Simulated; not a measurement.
Consider WS2 (model structure).

The cell holds 3 atoms: 1 W and 2 S. Cell: a = 3.187 Å, b = 3.187 Å, c = 18.140 Å, α = 90.0°, β = 90.0°, γ = 120.0°. All Mo replaced by W in a single layer of MoS2. Vacuum lies along c.

```xyz
3
Lattice="3.1874 0.0000 0.0000 -1.5937 2.7603 0.0000 0.0000 0.0000 18.1400" Properties=species:S:1:pos:R:3
W     0.0000    0.0000    9.0700
S     1.5937    0.9201    7.4988
S     1.5937    0.9201   10.6412
```

Level of theory: DFT, r2SCAN, plane-wave PAW, default files, scalar-relativistic, independent-particle optical response without local fields. Run with response mesh 18×18×1, line width 0.05 eV, cutoff 500 eV, fixed occupations, geometry relaxed. Values taken over the cell's volume include its vacuum. Excitons and phonon-assisted transitions are missing, and so are local fields; r2SCAN gaps are as a rule too small, which pulls the onset down and the polarisability up.

What does the calculation give for the absorbance of the free sheet against photon energy?

Light drives vertical transitions, so the absorption sets in only above the least direct gap, 1.93 eV, apart from the broadening. The most distinct maxima of the absorbance of the free sheet, E ∥ x or y lie at 2.90, 3.20, 4.40, 6.05 and 7.00 eV, the highest at 3.2 eV. It passes 3 % of its top at 1.9 eV.

The absorbance of the free sheet, E ∥ x or y has structure finer than the step of the table below, so its rows give means over 0.5 eV, whole bins alone (the curve runs from 0 to 20 eV). Peaks (eV: height): 2.90: 20.9, 3.20: 27.2, 4.40: 21.1, 4.80: 18.8, 6.05: 20.3, 7.00: 19.9, 11.95: 19.8.

Absorbance of the free sheet, E ∥ x or y against photon energy; means over each step:

| photon energy (eV) | absorbance of the free sheet, E ∥ x or y (%) |
| --- | --- |
| 1.5 | 0 |
| 2.0 | 2.78 |
| 2.5 | 4.27 |
| 3.0 | 18.0 |
| 3.5 | 16.0 |
| 4.0 | 8.80 |
| 4.5 | 16.6 |
| 5.0 | 17.5 |
| 5.5 | 14.9 |
| 6.0 | 15.8 |
| 6.5 | 13.8 |
| 7.0 | 16.0 |
| 7.5 | 14.5 |
| 8.0 | 10.2 |
| 8.5 | 9.31 |
| 9.0 | 10.5 |
| 9.5 | 8.49 |
| 10.0 | 10.9 |
| 10.5 | 11.9 |
| 11.0 | 12.8 |
| 11.5 | 12.1 |
| 12.0 | 15.9 |
| 12.5 | 10.7 |
| 13.0 | 12.8 |
| 13.5 | 11.0 |
| 14.0 | 10.3 |
| 14.5 | 8.99 |
| 15.0 | 8.18 |
| 15.5 | 7.17 |
| 16.0 | 6.78 |
| 16.5 | 6.37 |
| 17.0 | 6.09 |
| 17.5 | 4.50 |
| 18.0 | 3.90 |
| 18.5 | 3.86 |
| 19.0 | 3.27 |
| 19.5 | 2.81 |

Measured cost: 57 s on 4 threads of Arm Neoverse V2, shared host (SCF and optical response, r2SCAN, WS2, 3 atoms, k-mesh 10×10×1, cutoff 500 eV, dense mesh 18×18×1).

[Logs are printed without paths, hosts, clocks, repeated set-up lines and the standing remarks that a program may print on its own settings, such as how far it seeks lower states.]

[Hosts, paths, dates, database ids (printed as entryN), source tags and the programs' standing remarks are cut or masked in the printed files.]
